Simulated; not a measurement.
**Tc of GePt (Pnma) from its phonons**

Wanted: λ, ω_log and Tc of GePt (Pnma). The cell shown first is a relaxed one, from steps not shown here.

Calculated with an electronic-structure code; DFT PBE, scalar-relativistic, plane waves, PAW; PAW set soft_1.

Experimental background.

“Strong Electron-Phonon Coupling Superconductivity Induced by a Low-lying Phonon in IrGe” (2018, arxiv:1803.07238) quotes from earlier work for PtGe (bulk crystal): superconducting transition temperature (previously reported Tc) 0.4 K.

## (1) The cell after earlier relaxation steps

Symmetry: Pnma, No. 62, orthorhombic system. The conventional cell has a = 5.811 Å, b = 3.768 Å, c = 6.163 Å, α = 90.00°, β = 90.00°, γ = 90.00°. Nearest to Ge lie 6 Pt at 2.51 to 2.71 Å. Pt has 6 Ge at 2.51 to 2.71 Å nearest. Farther neighbours are not listed.

Structure file:

```cif
data_structure
_symmetry_space_group_name_H-M 'P 1'
_symmetry_Int_Tables_number 1
_cell_length_a 5.8106
_cell_length_b 3.7684
_cell_length_c 6.1629
_cell_angle_alpha 90.000
_cell_angle_beta 90.000
_cell_angle_gamma 90.000
_cell_volume 134.95
loop_
_atom_site_label
_atom_site_type_symbol
_atom_site_fract_x
_atom_site_fract_y
_atom_site_fract_z
_atom_site_occupancy
Ge1 Ge 0.18621 0.25000 0.58914 1
Ge2 Ge 0.31379 0.75000 0.08914 1
Ge3 Ge 0.68621 0.25000 0.91086 1
Ge4 Ge 0.81379 0.75000 0.41086 1
Pt5 Pt 0.99791 0.25000 0.19212 1
Pt6 Pt 0.50209 0.75000 0.69212 1
Pt7 Pt 0.49791 0.25000 0.30788 1
Pt8 Pt 0.00209 0.75000 0.80788 1
```

## (2) Resistivity: q 1×2×1, k 4×6×4, scattering 8×8×8

The run that gives the couplings also evaluates McMillan's and Allen and Dynes's formulas and, where asked, the Eliashberg equations, over a range of μ*.

The input, input.yaml:

```yaml
crystal:
  lattice:
    - [5.8106295347, 0.0, 0.0]
    - [0.0, 3.7683644661, 0.0]
    - [0.0, 0.0, 6.1629491681]
  atoms:
    - { symbol: Ge, position: [0.1862134375, 0.25, 0.5891373902] }
    - { symbol: Ge, position: [0.3137865625, 0.75, 0.0891373902] }
    - { symbol: Ge, position: [0.6862134375, 0.25, 0.9108626098] }
    - { symbol: Ge, position: [0.8137865625, 0.75, 0.4108626098] }
    - { symbol: Pt, position: [0.9979138788, 0.25, 0.1921197681] }
    - { symbol: Pt, position: [0.5020861212, 0.75, 0.6921197681] }
    - { symbol: Pt, position: [0.4979138788, 0.25, 0.3078802319] }
    - { symbol: Pt, position: [0.0020861212, 0.75, 0.8078802319] }
kpoints:
  mp_grid: { grid: [4, 6, 4] }
hamiltonian:
  xc: pbe
  pseudopotentials: { kind: paw, paw: { folder: soft_1 } }
scf:
  occupations: { method: methfessel_paxton, width: 0.2 }
output:
  eigenvalues: true
phonons:
  method: dfpt
  qmesh: [1, 2, 1]
  temperatures: { t_max: 1000, t_step: 50 }
  qpath:
    path:
      - [[0.0, 0.0, 0.0], [0.5, 0.0, 0.0], [0.5, 0.5, 0.0], [0.0, 0.5, 0.0], [0.0, 0.0, 0.0], [0.0, 0.0, 0.5], [0.5, 0.0, 0.5], [0.5, 0.5, 0.5], [0.0, 0.5, 0.5], [0.0, 0.0, 0.5]]
      - [[0.5, 0.0, 0.0], [0.5, 0.0, 0.5]]
      - [[0.0, 0.5, 0.0], [0.0, 0.5, 0.5]]
      - [[0.5, 0.5, 0.0], [0.5, 0.5, 0.5]]
    npoints: 10
  electrical_resistivity:
    mesh: [8, 8, 8]
    temperatures: [20.0, 50.0, 80.0, 100.0, 150.0, 200.0, 273.0, 300.0, 400.0, 500.0, 600.0, 800.0]
  superconductivity: { mesh: [8, 8, 8] }
```

Command:

```
$ dft run input.yaml --threads 8 --pin off --max-ram 20480MiB --backend cpu --events-out ev --progress --plain --runs-dir out
```

Numbers of over 12 decimals in the logs are rounded to 6 here.

The log of the run:

```text
Engine: dft, aarch64-unknown-linux-gnu
Pseudopotentials: kind: paw
Pseudopotential: Ge, paw, valence charge 14, recommended cutoff 420 eV (normal), soft_1/Ge.paw
Pseudopotential: Pt, paw, valence charge 18, recommended cutoff 420 eV (normal), soft_1/Pt.paw
Functional definition: PBE
  parameter kappa = 0.804
  parameter beta = 0.066725
  exchange = pbe_x(kappa = kappa, mu = beta*pi^2/3)
  correlation = pbe_c(beta = beta)
Crystal: 8 atoms, lattice volume = 134.947 Å³
Basis set: ecut = 420 eV, 2623 PW (Γ), exchange–correlation on 80×60×96 points (8 copies of the dense FFT grid, shifted against one another)
Bands: 77, of which v1, the nominal top of the filled ones, is band 64 counted from 1 (63 counted from 0)
Symmetry: 8 space group operations
k-points: 36 of 96
Non-local potential: Ge, projectors of the file, l = 0: 2, l = 1: 2, l = 2: 3, l = 3: 1
Non-local potential: Pt, projectors of the file, l = 0: 3, l = 1: 2, l = 2: 2, l = 3: 1
PAW form: soft (Blöchl's): semilocal exchange-correlation on the pseudo side does not see the compensation charge
PAW one-centre angular grid: Ge, 590 points (default); XC on 64 Gauss nodes
PAW one-centre angular grid: Pt, 590 points (default); XC on 64 Gauss nodes
Initial density: superposition of atomic densities (chi_scale 0.1, normalization cell, long waves kept (reshape's long-wave potential 0.00 eV rms))
Initial wavefunctions: pseudopotential atomic-orbital guess
Functional: x = pbe(κ = 0.804, μ = 0.219515), c = pbe(β = 0.066725)
SCF iter   1: F=—  HF=-67286.388656 eV  |F-HF|=—  |Δ(HF+E_count)|=         —  Δρ=1.01e-1  dr2=1.84e1  ethr=3.10e-3  ⟨swp⟩=4.9  Hψ=8700  notcnv=0
preconditioner: auto → Kerker (q_TF=auto, 2.704 Å⁻¹)  [metal: Δε(μ)=0.055 eV  Ē_g=17.359 eV  σ=0.200 eV  W_gap=0.23  n_scr=42 (ndim 8)  ℏωp=31.3 eV  f_vac=0.000  D(μ)=1.80/eV (n_scr^D=8)]
SCF iter   2: F=—  HF=-67283.530774 eV  |F-HF|=—  |Δ(HF+E_count)|=    2.86e0  S|Δr|=    0.00e0  Δρ=5.11e-2  dr2=4.92e0  ethr=3.10e-3  ⟨swp⟩=2.0  Hψ=4179  notcnv=0  defer=172
SCF iter   3: F=—  HF=-67282.569364 eV  |F-HF|=—  |Δ(HF+E_count)|=   9.61e-1  S|Δr|=    0.00e0  Δρ=8.44e-3  dr2=1.08e-1  ethr=3.10e-3  ⟨swp⟩=2.0  Hψ=3737  notcnv=0  defer=172
SCF iter   4: F=—  HF=-67282.554778 eV  |F-HF|=—  |Δ(HF+E_count)|=   1.46e-2  S|Δr|=    0.00e0  Δρ=2.70e-3  dr2=9.35e-3  ethr=8.43e-5  ⟨swp⟩=2.0  Hψ=4831  notcnv=0  defer=172
SCF iter   5: F=—  HF=-67282.542753 eV  |F-HF|=—  |Δ(HF+E_count)|=   1.20e-2  S|Δr|=    0.00e0  Δρ=1.03e-3  dr2=1.93e-3  ethr=7.30e-6  ⟨swp⟩=2.1  Hψ=4066  notcnv=0  defer=172
SCF iter   6: F=—  HF=-67282.542671 eV  |F-HF|=—  |Δ(HF+E_count)|=   8.14e-5  S|Δr|=    0.00e0  Δρ=2.65e-4  dr2=1.37e-4  ethr=1.51e-6  ⟨swp⟩=2.0  Hψ=3565  notcnv=0  defer=172
SCF iter   7: F=—  HF=-67282.542631 eV  |F-HF|=—  |Δ(HF+E_count)|=   4.01e-5  S|Δr|=    0.00e0  Δρ=6.41e-5  dr2=5.75e-6  ethr=1.07e-7  ⟨swp⟩=2.0  Hψ=4293  notcnv=0  defer=172
SCF iter   8: F=—  HF=-67282.542634 eV  |F-HF|=—  |Δ(HF+E_count)|=   2.96e-6  S|Δr|=    0.00e0  Δρ=1.48e-5  dr2=3.97e-7  ethr=4.49e-9  ⟨swp⟩=2.0  Hψ=3584  notcnv=0  defer=172
SCF iter   9: F=—  HF=-67282.542634 eV  |F-HF|=—  |Δ(HF+E_count)|=   1.27e-7  S|Δr|=    0.00e0  Δρ=4.16e-6  dr2=2.60e-8  ethr=3.11e-10  ⟨swp⟩=2.4  Hψ=4241  notcnv=0  defer=172
SCF iter  10: F=—  HF=-67282.542634 eV  |F-HF|=—  |Δ(HF+E_count)|=   4.28e-9  S|Δr|=    0.00e0  Δρ=8.06e-7  dr2=9.92e-10  ethr=2.03e-11  ⟨swp⟩=2.0  Hψ=4291  notcnv=0  defer=172
[...]
SCF 1 converged in 13 iterations: F = -67282.542634 eV  dr2 = 1.44e-12
  greatest PAW one-centre occupation: 1.000 electrons in one spin orbital (limit 2), on the Pt atom at site 7 (counted from 0), in its partial waves of l = 0
phonons: the bands overlap, so this run is a metal and interpolates without the dipole-dipole term. If the crystal is really an insulator or semiconductor, its LO-TO splitting is missing
NSCF: frozen V_eff on 36 k-points
WARN: eigensolver did not converge (k=12): 1 band(s) unlocked after 20 sweeps at ethr=2.97e-12 eV (storage-precision floor; scheduled 1.00e-12 eV) (lowest unlocked band 76, counted from 0; max residual 5.03e-6 eV among the unlocked bands, 5.03e-6 eV over every band; other slots of this pass that fall short are told together in one closing line; warning suppressed until the next SCF loop or pass starts)
NSCF: frozen V_eff on 40 k-points
DFPT response loops at q = (0, 0, 0) (fractional): preconditioner auto → Kerker (q_TF=auto, 2.704 Å⁻¹) (partly filled bands, converged f_vac=0.003); β = 1.00, the filter's whole step (`scf.mixing.beta` (0.50) is not read by the response loops under this deck's `scf.mixing.preconditioner`; to damp them name `kerker` or `kerker_dos`, under which they read `scf.mixing.beta`, and type it under 1.00, their step now; both keys bind the ground state too); Broyden in place of MSR1
NSCF: frozen V_eff on 80 k-points
DFPT response loops at q = (0, -0.5, 0) (fractional): mixed as the last ones told, above
[...]
SCF iter   4: F=—  HF=-67282.554778 eV  |F-HF|=—  |Δ(HF+E_count)|=   1.46e-2  S|Δr|=    0.00e0  Δρ=2.70e-3  dr2=9.35e-3  ethr=8.43e-5  ⟨swp⟩=2.0  Hψ=4831  notcnv=0  defer=172
SCF iter   5: F=—  HF=-67282.542753 eV  |F-HF|=—  |Δ(HF+E_count)|=   1.20e-2  S|Δr|=    0.00e0  Δρ=1.03e-3  dr2=1.93e-3  ethr=7.30e-6  ⟨swp⟩=2.1  Hψ=4066  notcnv=0  defer=172
SCF iter   6: F=—  HF=-67282.542671 eV  |F-HF|=—  |Δ(HF+E_count)|=   8.14e-5  S|Δr|=    0.00e0  Δρ=2.65e-4  dr2=1.37e-4  ethr=1.51e-6  ⟨swp⟩=2.0  Hψ=3565  notcnv=0  defer=172
SCF iter   7: F=—  HF=-67282.542631 eV  |F-HF|=—  |Δ(HF+E_count)|=   4.01e-5  S|Δr|=    0.00e0  Δρ=6.41e-5  dr2=5.75e-6  ethr=1.07e-7  ⟨swp⟩=2.0  Hψ=4293  notcnv=0  defer=172
SCF iter   8: F=—  HF=-67282.542634 eV  |F-HF|=—  |Δ(HF+E_count)|=   2.96e-6  S|Δr|=    0.00e0  Δρ=1.48e-5  dr2=3.97e-7  ethr=4.49e-9  ⟨swp⟩=2.0  Hψ=3584  notcnv=0  defer=172
SCF iter   9: F=—  HF=-67282.542634 eV  |F-HF|=—  |Δ(HF+E_count)|=   1.27e-7  S|Δr|=    0.00e0  Δρ=4.16e-6  dr2=2.60e-8  ethr=3.11e-10  ⟨swp⟩=2.4  Hψ=4241  notcnv=0  defer=172
SCF iter  10: F=—  HF=-67282.542634 eV  |F-HF|=—  |Δ(HF+E_count)|=   4.28e-9  S|Δr|=    0.00e0  Δρ=8.06e-7  dr2=9.92e-10  ethr=2.03e-11  ⟨swp⟩=2.0  Hψ=4291  notcnv=0  defer=172
SCF iter  11: F=—  HF=-67282.542634 eV  |F-HF|=—  |Δ(HF+E_count)|=  4.66e-10  S|Δr|=    0.00e0  Δρ=2.50e-7  dr2=9.92e-11  ethr=1.00e-12  ⟨swp⟩=2.4  Hψ=4212  notcnv=0  defer=172
SCF iter  12: F=—  HF=-67282.542634 eV  |F-HF|=—  |Δ(HF+E_count)|=    0.00e0  S|Δr|=    0.00e0  Δρ=7.31e-8  dr2=1.16e-11  ethr=1.00e-12  ⟨swp⟩=3.0  Hψ=6891  notcnv=0
[...]
mean free path at 50 K (of a tensor a third of its trace): 94.7 nm by what each carries, 81.5 by the Fermi surface alone
  Hall coefficient in a weak field at 50 K (a third of the trace): 2.793e-11 m³/C (how far it moves between the two finest meshes is not known); by each state's relaxation time: 1.042e-11 m³/C; by a constant relaxation time: 4.652e-11 m³/C
  mean free path at 80 K (of a tensor a third of its trace): 40.7 nm by what each carries, 36.4 by the Fermi surface alone
  Hall coefficient in a weak field at 80 K (a third of the trace): 3.292e-11 m³/C (how far it moves between the two finest meshes is not known); by each state's relaxation time: 1.640e-11 m³/C; by a constant relaxation time: 4.570e-11 m³/C
  mean free path at 100 K (of a tensor a third of its trace): 29.5 nm by what each carries, 26.6 by the Fermi surface alone
  Hall coefficient in a weak field at 100 K (a third of the trace): 3.168e-11 m³/C (how far it moves between the two finest meshes is not known); by each state's relaxation time: 1.595e-11 m³/C; by a constant relaxation time: 4.552e-11 m³/C
  mean free path at 150 K (of a tensor a third of its trace): 17.7 nm by what each carries, 16.2 by the Fermi surface alone
  Hall coefficient in a weak field at 150 K (a third of the trace): 2.943e-11 m³/C (how far it moves between the two finest meshes is not known); by each state's relaxation time: 1.486e-11 m³/C; by a constant relaxation time: 4.576e-11 m³/C
  mean free path at 200 K (of a tensor a third of its trace): 12.8 nm by what each carries, 11.7 by the Fermi surface alone
  Hall coefficient in a weak field at 200 K (a third of the trace): 2.901e-11 m³/C (how far it moves between the two finest meshes is not known); by each state's relaxation time: 1.495e-11 m³/C; by a constant relaxation time: 4.643e-11 m³/C
  mean free path at 273 K (of a tensor a third of its trace): 9.16 nm by what each carries, 8.39 by the Fermi surface alone
  Hall coefficient in a weak field at 273 K (a third of the trace): 2.959e-11 m³/C (how far it moves between the two finest meshes is not known); by each state's relaxation time: 1.593e-11 m³/C; by a constant relaxation time: 4.763e-11 m³/C
  mean free path at 300 K (of a tensor a third of its trace): 8.30 nm by what each carries, 7.60 by the Fermi surface alone
  Hall coefficient in a weak field at 300 K (a third of the trace): 2.996e-11 m³/C (how far it moves between the two finest meshes is not known); by each state's relaxation time: 1.641e-11 m³/C; by a constant relaxation time: 4.809e-11 m³/C
  mean free path at 400 K (of a tensor a third of its trace): 6.16 nm by what each carries, 5.64 by the Fermi surface alone
  Hall coefficient in a weak field at 400 K (a third of the trace): 3.156e-11 m³/C (how far it moves between the two finest meshes is not known); by each state's relaxation time: 1.840e-11 m³/C; by a constant relaxation time: 4.984e-11 m³/C
  mean free path at 500 K (of a tensor a third of its trace): 4.90 nm by what each carries, 4.48 by the Fermi surface alone
  Hall coefficient in a weak field at 500 K (a third of the trace): 3.349e-11 m³/C (how far it moves between the two finest meshes is not known); by each state's relaxation time: 2.069e-11 m³/C; by a constant relaxation time: 5.171e-11 m³/C
  mean free path at 600 K (of a tensor a third of its trace): 4.06 nm by what each carries, 3.72 by the Fermi surface alone
  Hall coefficient in a weak field at 600 K (a third of the trace): 3.570e-11 m³/C (how far it moves between the two finest meshes is not known); by each state's relaxation time: 2.325e-11 m³/C; by a constant relaxation time: 5.378e-11 m³/C
  mean free path at 800 K (of a tensor a third of its trace): 3.03 nm by what each carries, 2.76 by the Fermi surface alone
  Hall coefficient in a weak field at 800 K (a third of the trace): 4.072e-11 m³/C (how far it moves between the two finest meshes is not known); by each state's relaxation time: 2.889e-11 m³/C; by a constant relaxation time: 5.857e-11 m³/C
  the resistivity times a path that all electrons share, by the Fermi surface of the deck's mesh alone (a third of the trace): 1.824e-15 Ω·m²
  not converged in the mesh (λ; λ_tr; the resistivity at 20 K by 9.04 %; the resistivity at 50 K by 11.95 %; the resistivity at 80 K by 12.72 %; the resistivity at 100 K by 12.91 %; the resistivity at 150 K by 13.01 %; the resistivity at 200 K by 12.90 %; the resistivity at 273 K by 12.61 %; the resistivity at 300 K by 12.49 %; the resistivity at 400 K by 12.01 %; the resistivity at 500 K by 11.52 %; the resistivity  [...]
  vibrations of 2 cells: unjudged by the run; compare a larger repeat
  the changes of the potential over all sites missed a rigid shift's by 0.00 % (the site terms' by 0.03 %)
  between the force constants' wavevectors the phonons are obtained by Fourier interpolation alone: along a vector of fewer than three repeats the shortest translation of the supercell is 5.811 Å, and under 7.500 Å the phonon self-energy is left out by default: enlarge phonons.supercell (under dfpt, phonons.qmesh)
--- Superconductivity: potentials and phonons of a 1×2×1 supercell ---
           mesh         λ    ħω_log (meV)  μ* declared at (meV)
          8×8×8    0.3650          10.247               12.545
          4×4×4    0.3905          10.212               12.587
  λ by the species' shares of the modes' patterns: Ge 0.0956, Pt 0.2694
  with the Fermi level up to 29.9 meV (the hardest mode) off, states and modes as they are: density of states 1.1062 to 1.1203 /eV of one spin and cell, λ 0.3648 to 0.3718
  transition temperature on the deck's mesh (K), isotropic and anisotropic, restricted to the Fermi surface (FSR) and over the full bandwidth (FBW), and the last with the density of states resolved in a narrower window:
        μ*   McMillan   Allen–Dynes      iso. FSR      iso. FBW    aniso. FSR    aniso. FBW  narrow window
      0.08      0.485         0.493         0.445         0.445         0.509         0.509          0.509
      0.10      0.283         0.287         0.253         0.253         0.304         0.304          0.304
      0.12      0.146         0.148         0.129         0.129         0.166         0.167          0.167
      0.13      0.099         0.101    none_found    none_found         0.118         0.119          0.118
      0.14      0.064         0.065    none_found    none_found    none_found    none_found     none_found
      0.16      0.022         0.022    none_found    none_found    none_found    none_found     none_found
      0.20      0.001         0.001    none_found    none_found    none_found    none_found     none_found
  none_found: no transition down to 0.1 K
  isotope coefficients −∂ln Tc/∂ln M under μ* = 0.13, the force constants as they are, of the isotropic transitions restricted to the Fermi surface and over the full bandwidth: Ge - and -, Pt - and -
  gaps at the Fermi level over the full bandwidth under μ* = 0.1, 0.076 K: 0.025 to 0.070 meV
  gaps at the Fermi level over the full bandwidth under μ* = 0.13, 0.030 K: 0.008 to 0.029 meV
  not converged in the mesh (λ, the transition temperature): between neighbouring meshes, the two finest first, λ moves by 6.99 % and the anisotropic transition temperature over the full bandwidth at μ* = 0.13 by 94.30 %; converged means that the two finest part by at most 2.00 % and 5.00 %
  vibrations of 2 cells: unjudged by the run; compare a larger repeat
  the changes of the potential over all sites missed a rigid shift's by 0.00 % (the site terms' by 0.03 %)
  between the force constants' wavevectors the phonons are obtained by Fourier interpolation alone: along a vector of fewer than three repeats the shortest translation of the supercell is 5.811 Å, and under 7.500 Å the phonon self-energy is left out by default: enlarge phonons.supercell (under dfpt, phonons.qmesh)
[key lines of the parts left out:]
SCF converged after 13 iterations
Free energy (F): -67282.542634 eV
Fermi energy:    16.911140 eV
```

It took 3.3 min on 8 threads of Arm Neoverse V2, shared host; peak memory 2.1 GiB; 25 min of CPU time.

This step gave:

```yaml
volume_per_atom: 16.87 Å³/atom
metallic_on_mesh: yes
gap_on_the_k_mesh: 0 eV
zero_point_energy: 0.1969 eV/cell
share_of_imaginary_modes_in_the_plain_interpolation_between_solved_wavevectors: 0
highest_frequency_solved_or_plainly_interpolated: 240.8 cm⁻¹
debye_temperature_second_moment: 269 K
resistivity_at_300_k: 24.72 μΩ cm, mean of the axes
coupling_constant_lambda: 0.365
density_of_states_at_the_fermi_level: 1.108 states/eV a spin and cell
log_mean_phonon_energy_omega_log: 10.25 meV
transport_coupling_constant_lambda_tr: 0.439, 0.3548, 0.3756 (xx, yy, zz)
drude_plasma_energy: 3.987, 4.91, 4.185 eV (xx, yy, zz)
resistivity_times_mean_free_path: 20.49, 15.12, 19.11 × 10⁻¹⁶ Ω m² (xx, yy, zz)
second_moment_phonon_energy_omega: 12.54 meV
```

An empty cell: under 1 mK by a formula, or no transition down to the floor of the Eliashberg search. Transition temperatures:

```csv
μ*,McMillan Tc (K),Allen–Dynes Tc (K),isotropic Fermi-surface Tc (K),isotropic full bandwidth Tc (K),anisotropic Fermi-surface Tc (K),anisotropic full bandwidth Tc (K),anisotropic narrow window Tc (K)
0.08,0.485,0.493,0.445,0.445,0.509,0.509,0.509
0.1,0.283,0.287,0.253,0.253,0.304,0.304,0.304
0.12,0.146,0.148,0.129,0.129,0.166,0.167,0.167
0.13,0.0993,0.101,-,-,0.118,0.119,0.118
0.14,0.0641,0.0648,-,-,-,-,-
0.16,0.022,0.0223,-,-,-,-,-
0.2,-,-,-,-,-,-,-
```

(Continued in part 2 of 2.)

[Logs are printed without paths, hosts, clocks, repeated set-up lines and the standing remarks that a program may print on its own settings, such as how far it seeks lower states.]

[Hosts, paths, dates, database ids (printed as entryN), source tags and the programs' standing remarks are cut or masked in the printed files.]
